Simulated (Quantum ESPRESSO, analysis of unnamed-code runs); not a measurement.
# A hop of H in Li3As (P6_3/mmc), charge 0 (Quantum ESPRESSO), part 2 of 3

Aim: the barrier of one jump in Li3As (P6_3/mmc) at charge 0: H_i hop between interstitial places. The model is a cell of 32 host atoms with 1 H put in; H is the atom that moves.

Quantum ESPRESSO 7.5; Quantum ESPRESSO plane-wave DFT, PBEsol, GBRV 1.5 PBEsol potentials; nudged elastic band between two relaxed defect structures.

So far: Starting point; Relaxation of the start point, charge 0.

## 3. Relaxation of the end point, charge 0

Level of this step: Quantum ESPRESSO plane-wave DFT, PBEsol, GBRV 1.5 PBEsol potentials; relaxation of all atoms of a defect supercell (Quantum ESPRESSO).

The end point is relaxed in the same cell and settings, so that the two energies compare. Atoms more than 3.2 Å from the middle of the hop start where the first relaxation left them, the nearer ones on or close to their ideal places, with small random displacements.

pw.in reads:

```
&CONTROL
  calculation = 'relax'
  prefix = 'pwscf'
  outdir = './tmp'
  pseudo_dir = './pseudo'
  tprnfor = .true.
  disk_io = 'low'
  nstep = 70
  forc_conv_thr = 0.00078
  etot_conv_thr = 0.0001
/
&SYSTEM
  ibrav = 0
  nat = 33
  ntyp = 3
  ecutwfc = 40
  ecutrho = 324
  nbnd = 61
  occupations = 'fixed'
  nspin = 2
  starting_magnetization(1) = 0.1667
  starting_magnetization(2) = 0.1
  starting_magnetization(3) = 0.5
  tot_magnetization = 1
  nosym = .true.
/
&ELECTRONS
  conv_thr = 3d-08
  electron_maxstep = 100
  mixing_beta = 0.3
/
&IONS
  ion_dynamics = 'bfgs'
/
ATOMIC_SPECIES
Li     6.9400 li_pbesol_v1.4.uspp.F.UPF
As    74.9216 as_pbesol_v1.uspp.F.UPF
H      1.0080 h_pbesol_v1.4.uspp.F.UPF
CELL_PARAMETERS angstrom
  -6.4991029169    3.7522588384    7.7365453565
   6.4991029169   -3.7522588384    7.7365453565
   2.1663677056    3.7522588387   -7.7365453565
ATOMIC_POSITIONS crystal
Li     0.1285899396    0.1221339705   -0.0005289381
Li     0.1258975085    0.6161811840    0.4975222900
[... 1 atom line left out ...]
Li     0.6247977496    0.6253679473    0.0011429766
Li     0.3763684319    0.3756769101    0.0019680611
[... 7 atom lines left out ...]
Li     0.2089736471    0.3766178536    0.4998299411
[... 1 atom line left out ...]
Li     0.7081241857    0.3756310579   -0.0001325897
Li     0.7096290325    0.8759688301    0.4994895122
[... 4 atom lines left out ...]
Li     0.2913515370    0.1252553374    0.5019334506
Li     0.2912889182    0.6255933833    0.0015106832
[... 1 atom line left out ...]
Li     0.7909381142    0.6231678167    0.4996986861
[... 3 atom lines left out ...]
As     0.9582229976    0.7916104858    0.5009978253
[... 2 atom lines left out ...]
As     0.5416649452    0.2092293660   -0.0000602832
As     0.5422378519    0.7084529416    0.4995065311
H      0.5796911763    0.5784850616    1.1583503832
K_POINTS crystal
1
0.25 0.25 0.25 1.0
```

Started as:

```
> OMP_NUM_THREADS=1 mpirun -n 8 pw.x -in pw.in > pw.out
```

What it wrote:

```text
[shortened: banners, details of potentials and solvers, and blank lines are left out]
[banner, memory and clock lines left out]
     Message from routine setup:
     the system is metallic, specify occupations
     bravais-lattice index     =            0
     lattice parameter (alat)  =      20.3680  a.u.
     unit-cell volume          =    3395.1473 (a.u.)^3
     number of atoms/cell      =           33
     number of atomic types    =            3
     number of electrons       =       113.00 (up:  57.00, down:  56.00)
     number of Kohn-Sham states=           61
     kinetic-energy cutoff     =      40.0000  Ry
     charge density cutoff     =     324.0000  Ry
     scf convergence threshold =      3.0E-08
     mixing beta               =       0.3000
     number of iterations used =            8  plain     mixing
     energy convergence thresh.=      1.0E-04
     force convergence thresh. =      7.8E-04
     Exchange-correlation= SLA  PW   PSX  PSC
                           (   1   4  10   8   0   0   0)
     nstep                     =           70
     crystal axes: (cart. coord. in units of alat)
               a(1) = (  -0.602980   0.348131   0.717788 )
               a(2) = (   0.602980  -0.348131   0.717788 )
               a(3) = (   0.200993   0.348131  -0.717788 )
     PseudoPot. # 1 for Li read from file:
     li_pbesol_v1.4.uspp.F.UPF
     Pseudo is Ultrasoft, Zval =  3.0
     PseudoPot. # 2 for As read from file:
     as_pbesol_v1.uspp.F.UPF
     Pseudo is Ultrasoft + core correction, Zval =  5.0
[...]
PseudoPot. # 3 for H  read from file:
     h_pbesol_v1.4.uspp.F.UPF
     Pseudo is Ultrasoft, Zval =  1.0
     atomic species   valence    mass     pseudopotential
     Li                3.00     6.94000     Li( 1.00)
     As                5.00    74.92160     As( 1.00)
     H                 1.00     1.00800     H ( 1.00)
     Starting magnetic structure
     atomic species   magnetization
     Li              0.167
     As              0.100
     H               0.500
     No symmetry found
     site n.     atom                  positions (alat units)
         1        Li     tau(   1) = (  -0.0039991   0.0020634   0.1803464  )
         2        Li     tau(   2) = (   0.3956298   0.0025200   0.1755398  )
         3        Li     tau(   3) = (  -0.2061462   0.3526117   0.1781015  )
         4        Li     tau(   4) = (   0.0005735   0.0001994   0.8965341  )
         5        Li     tau(   5) = (  -0.0000214   0.0009259   0.5383968  )
         6        Li     tau(   6) = (   0.4086222  -0.0032156   0.5431922  )
         7        Li     tau(   7) = (  -0.1943557   0.3472409   0.5384529  )
         8        Li     tau(   8) = (   0.0045716  -0.0032947   1.2563521  )
[...]
number of k points=     1
                       cart. coord. in units 2pi/alat
        k(    1) = (   0.6219113   1.0771819   0.3482920), wk =   1.0000000
     Dense  grid:   334177 G-vectors     FFT dimensions: ( 120, 120, 100)
     Smooth grid:   115979 G-vectors     FFT dimensions: (  90,  90,  72)
     Generating pointlists ...
     new r_m :   0.0783 (alat units)  1.5939 (a.u.) for type    1
     new r_m :   0.0935 (alat units)  1.9045 (a.u.) for type    2
     new r_m :   0.0783 (alat units)  1.5939 (a.u.) for type    3
     starting charge     102.1787, renormalised to     113.0000
     Self-consistent Calculation
     iteration #  1     ecut=    40.00 Ry     beta= 0.30
     total energy              =    -667.65063048 Ry
     estimated scf accuracy    <       2.14491762 Ry
     total magnetization       =     1.00 Bohr mag/cell
     absolute magnetization    =     1.23 Bohr mag/cell
     iteration #  2     ecut=    40.00 Ry     beta= 0.30
     total energy              =    -667.40792357 Ry
     estimated scf accuracy    <       0.93607991 Ry
     total magnetization       =     1.00 Bohr mag/cell
[...]
iteration # 10     ecut=    40.00 Ry     beta= 0.30
     total energy              =    -667.55735014 Ry
     estimated scf accuracy    <       0.00003521 Ry
     total magnetization       =     1.00 Bohr mag/cell
     absolute magnetization    =     1.07 Bohr mag/cell
[... 204 further cycles ...]
     iteration #  8     ecut=    40.00 Ry     beta= 0.30
     Magnetic moment per site  (integrated on atomic sphere of radius R)
     atom   1 (R=0.072)  charge=  2.1003  magn=  0.0018
     atom   2 (R=0.072)  charge=  2.1014  magn=  0.0005
     atom   3 (R=0.072)  charge=  2.1005  magn=  0.0003
     atom   4 (R=0.072)  charge=  2.1062  magn=  0.0046
     atom   5 (R=0.072)  charge=  2.1059  magn=  0.0045
     atom   6 (R=0.072)  charge=  2.1014  magn=  0.0005
     atom   7 (R=0.072)  charge=  2.1005  magn=  0.0003
     atom   8 (R=0.072)  charge=  2.1003  magn=  0.0017
[...]
End of self-consistent calculation
 ------ SPIN UP ------------
          k = 0.6219 1.0772 0.3483 ( 14490 PWs)   bands (ev):
   -41.8681 -41.8654 -41.8089 -41.8002 -41.7864 -41.7834 -41.7729 -41.7701
   -41.7672 -41.7651 -41.7637 -41.7609 -41.7590 -41.7542 -41.7148 -41.7053
   -41.5179 -41.5169 -41.4883 -41.4865 -41.4801 -41.4789 -41.3237 -41.3210
    -6.5979  -6.5444  -6.3914  -6.3430  -6.2674  -6.2439  -6.2035  -6.1622
    -1.2557   0.3732   0.4350   0.4365   0.4658   0.4848   0.8270   1.0459
     1.1278   1.1445   1.2880   1.3406   1.5113   1.5213   1.6342   1.6926
     1.9468   2.0116   2.0417   2.1137   2.1825   2.2295   2.5445   2.5764
     2.9098   4.8581   5.2411   5.6153   5.9033
 ------ SPIN DOWN ----------
          k = 0.6219 1.0772 0.3483 ( 14490 PWs)   bands (ev):
   -41.8681 -41.8655 -41.8081 -41.7993 -41.7866 -41.7830 -41.7722 -41.7699
   -41.7671 -41.7647 -41.7629 -41.7590 -41.7571 -41.7549 -41.7065 -41.6969
   -41.5174 -41.5164 -41.4847 -41.4831 -41.4797 -41.4785 -41.3178 -41.3152
    -6.5044  -6.4722  -6.3129  -6.2843  -6.2395  -6.2093  -6.1692  -6.1258
    -0.8260   0.4506   0.4565   0.4754   0.5001   0.5065   0.8943   1.0991
     1.1570   1.1826   1.3369   1.3894   1.5512   1.5749   1.6807   1.7365
     1.9928   2.0562   2.1029   2.1582   2.2328   2.2672   2.5982   2.6120
     3.2136   4.8829   5.2859   5.6469   5.9457
     highest occupied, lowest unoccupied level (ev):     2.9098    3.2136
!    total energy              =    -667.56985139 Ry
     estimated scf accuracy    <          6.3E-11 Ry
     The total energy is the sum of the following terms:
     one-electron contribution =    -184.14669785 Ry
     hartree contribution      =      89.80767475 Ry
     xc contribution           =    -331.40412969 Ry
     ewald contribution        =    -241.82669860 Ry
     total magnetization       =     1.00 Bohr mag/cell
     absolute magnetization    =     1.07 Bohr mag/cell
     convergence has been achieved in   8 iterations
     Forces acting on atoms (cartesian axes, Ry/au):
     atom    1 type  1   force =     0.00000532    0.00015256    0.00026472
     atom    2 type  1   force =    -0.00014901   -0.00010399    0.00050688
     atom    3 type  1   force =     0.00000690   -0.00024258    0.00004205
     atom    4 type  1   force =     0.00011674    0.00010829   -0.00022775
     atom    5 type  1   force =     0.00000094    0.00004613    0.00034021
     atom    6 type  1   force =    -0.00021693   -0.00080174   -0.00060022
     atom    7 type  1   force =    -0.00065919   -0.00066733   -0.00009147
     atom    8 type  1   force =     0.00005141   -0.00012885   -0.00032134
[...]
Total force =     0.002734     Total SCF correction =     0.000011
     Energy error            =      1.9E-05 Ry
     Gradient error          =      8.9E-04 Ry/Bohr
     number of scf cycles    =  24
     number of bfgs steps    =  23
     energy             old  =    -667.5698324168 Ry
     energy             new  =    -667.5698513921 Ry
     CASE: energy            _new < energy            _old
     new trust radius        =       0.0096058918 bohr
     new conv_thr            =       0.0000000003 Ry
ATOMIC_POSITIONS (crystal)
Li               0.1300243356        0.1233052851        0.0015882542
Li               0.1274588680        0.6185302431        0.4973675273
Li               0.6280777767        0.1189598667        0.5022612074
Li               0.6168930097        0.6118210121        0.0023402819
Li               0.3861429546        0.3913900419        0.0027336562
Li               0.3701610645        0.8792648320        0.4972607075
Li               0.8737447762        0.3830712322        0.5023367139
Li               0.8717528964        0.8788840888        0.0016878000
[...]
Generating pointlists ...
     Self-consistent Calculation
     iteration #  1     ecut=    40.00 Ry     beta= 0.30
     total energy              =    -667.56987242 Ry
     estimated scf accuracy    <       0.00001553 Ry
     total magnetization       =     1.00 Bohr mag/cell
     absolute magnetization    =     1.07 Bohr mag/cell
     iteration #  2     ecut=    40.00 Ry     beta= 0.30
     total energy              =    -667.56987445 Ry
     estimated scf accuracy    <       0.00000172 Ry
     total magnetization       =     1.00 Bohr mag/cell
[...]
iteration #  8     ecut=    40.00 Ry     beta= 0.30
     total energy              =    -667.56987459 Ry
     estimated scf accuracy    <          3.5E-10 Ry
     total magnetization       =     1.00 Bohr mag/cell
     absolute magnetization    =     1.07 Bohr mag/cell
     iteration #  9     ecut=    40.00 Ry     beta= 0.30
     Magnetic moment per site  (integrated on atomic sphere of radius R)
     atom   1 (R=0.072)  charge=  2.1003  magn=  0.0018
     atom   2 (R=0.072)  charge=  2.1013  magn=  0.0005
     atom   3 (R=0.072)  charge=  2.1005  magn=  0.0003
     atom   4 (R=0.072)  charge=  2.1063  magn=  0.0046
     atom   5 (R=0.072)  charge=  2.1059  magn=  0.0046
     atom   6 (R=0.072)  charge=  2.1013  magn=  0.0005
     atom   7 (R=0.072)  charge=  2.1005  magn=  0.0003
     atom   8 (R=0.072)  charge=  2.1004  magn=  0.0017
[...]
End of self-consistent calculation
 ------ SPIN UP ------------
          k = 0.6219 1.0772 0.3483 ( 14490 PWs)   bands (ev):
   -41.8671 -41.8640 -41.8071 -41.7986 -41.7863 -41.7837 -41.7737 -41.7698
   -41.7668 -41.7652 -41.7638 -41.7613 -41.7592 -41.7530 -41.7163 -41.7067
   -41.5188 -41.5170 -41.4877 -41.4858 -41.4805 -41.4792 -41.3231 -41.3198
    -6.5985  -6.5444  -6.3917  -6.3432  -6.2668  -6.2442  -6.2028  -6.1627
    -1.2575   0.3727   0.4349   0.4362   0.4663   0.4847   0.8266   1.0470
     1.1273   1.1446   1.2875   1.3412   1.5114   1.5208   1.6342   1.6937
     1.9470   2.0118   2.0417   2.1126   2.1821   2.2292   2.5448   2.5767
     2.9121   4.8573   5.2407   5.6148   5.9031
 ------ SPIN DOWN ----------
          k = 0.6219 1.0772 0.3483 ( 14490 PWs)   bands (ev):
   -41.8672 -41.8641 -41.8062 -41.7976 -41.7864 -41.7833 -41.7729 -41.7697
   -41.7666 -41.7646 -41.7629 -41.7594 -41.7573 -41.7541 -41.7080 -41.6984
   -41.5183 -41.5165 -41.4842 -41.4824 -41.4801 -41.4788 -41.3172 -41.3139
    -6.5046  -6.4722  -6.3132  -6.2847  -6.2389  -6.2098  -6.1685  -6.1265
    -0.8278   0.4502   0.4563   0.4755   0.5003   0.5065   0.8937   1.1003
     1.1564   1.1827   1.3365   1.3899   1.5512   1.5747   1.6807   1.7372
     1.9930   2.0564   2.1030   2.1570   2.2321   2.2668   2.5983   2.6123
     3.2163   4.8823   5.2857   5.6466   5.9454
     highest occupied, lowest unoccupied level (ev):     2.9121    3.2163
!    total energy              =    -667.56987459 Ry
     estimated scf accuracy    <          2.6E-11 Ry
     The total energy is the sum of the following terms:
     one-electron contribution =    -184.14992729 Ry
     hartree contribution      =      89.80971741 Ry
     xc contribution           =    -331.40450979 Ry
     ewald contribution        =    -241.82515491 Ry
     total magnetization       =     1.00 Bohr mag/cell
     absolute magnetization    =     1.07 Bohr mag/cell
     convergence has been achieved in   9 iterations
     Forces acting on atoms (cartesian axes, Ry/au):
     atom    1 type  1   force =     0.00000171    0.00015628    0.00031892
     atom    2 type  1   force =    -0.00002708    0.00002787    0.00047237
     atom    3 type  1   force =     0.00001979   -0.00031164    0.00007412
     atom    4 type  1   force =     0.00001336    0.00006465   -0.00022882
     atom    5 type  1   force =     0.00008274    0.00005248    0.00034817
     atom    6 type  1   force =     0.00005300   -0.00016894   -0.00057373
     atom    7 type  1   force =    -0.00052931   -0.00035975   -0.00012798
     atom    8 type  1   force =     0.00012000   -0.00001279   -0.00037509
[...]
Total force =     0.002432     Total SCF correction =     0.000004
     Energy error            =      2.3E-05 Ry
     Gradient error          =      5.7E-04 Ry/Bohr
     bfgs converged in  25 scf cycles and  24 bfgs steps
     (criteria: energy <  1.0E-04 Ry, force <  7.8E-04 Ry/Bohr)
     End of BFGS Geometry Optimization
     Final energy             =    -667.5698745881 Ry
Begin final coordinates
ATOMIC_POSITIONS (crystal)
Li               0.1300243356        0.1233052851        0.0015882542
Li               0.1274588680        0.6185302431        0.4973675273
Li               0.6280777767        0.1189598667        0.5022612074
Li               0.6168930097        0.6118210121        0.0023402819
Li               0.3861429546        0.3913900419        0.0027336562
Li               0.3701610645        0.8792648320        0.4972607075
Li               0.8737447762        0.3830712322        0.5023367139
Li               0.8717528964        0.8788840888        0.0016878000
[...]
End final coordinates
```

Hardware: 8 MPI ranks of Arm Neoverse V2, shared host.

The steps of the relaxation (22 of 25):

| step | energy less that of the first step (eV) |
| --- | --- |
| 0 | 0.0000 |
| 1 | -0.0230 |
| 2 | -0.0453 |
| 3 | -0.0733 |
| 5 | -0.1340 |
| 6 | -0.1450 |
| 7 | -0.1483 |
| 8 | -0.1529 |
| 9 | -0.1590 |
| 10 | -0.1631 |
| 11 | -0.1635 |
| 13 | -0.1650 |
| 14 | -0.1659 |
| 15 | -0.1667 |
| 16 | -0.1672 |
| 17 | -0.1677 |
| 18 | -0.1684 |
| 19 | -0.1689 |
| 21 | -0.1695 |
| 22 | -0.1697 |
| 23 | -0.1700 |
| 24 | -0.1703 |

The atoms that moved most (Å):

| atom | dx | dy | dz | length |
| --- | --- | --- | --- | --- |
| Li5 | 0.040 | -0.019 | 0.191 | 0.196 |
| Li4 | -0.034 | 0.026 | -0.175 | 0.180 |
| Li24 | 0.034 | -0.085 | 0.044 | 0.102 |
| Li16 | -0.086 | -0.020 | -0.048 | 0.101 |
| Li12 | 0.035 | 0.075 | -0.008 | 0.083 |
| Li17 | 0.045 | 0.063 | 0.001 | 0.078 |
| As32 | 0.040 | 0.014 | -0.058 | 0.072 |
| As28 | -0.006 | 0.034 | 0.060 | 0.069 |

Neighbours of H33 at the end:

| atom | distance (Å) |
| --- | --- |
| Li4 | 1.880 |
| Li5 | 1.884 |
| Li24 | 1.930 |
| Li16 | 1.936 |
| Li15 | 2.634 |
| Li22 | 2.671 |
| As28 | 2.776 |
| As32 | 2.798 |

Read from the output:

- total moment: 1.000 μB
- integral of the absolute spin density: 1.072 μB
- highest filled level: 2.912 eV
- lowest empty level: 3.216 eV
- r.m.s. move of the farther half of the atoms: 0.05069 Å
- largest move from the ideal geometry of this structure, a common shift of the far atoms taken out: 0.1946 Å

The relaxation gained 0.170 eV and ended with a largest force component of 0.015 eV/Å. The end lies within 1 meV of the start.

(Part 2 of 3 ends here.)

[Logs are printed without paths, hosts, clocks, repeated set-up lines and the standing remarks that a program may print on its own settings, such as how far it seeks lower states.]

[Hosts, paths, dates, database ids (printed as entryN), source tags and the programs' standing remarks are cut or masked in the printed files.]
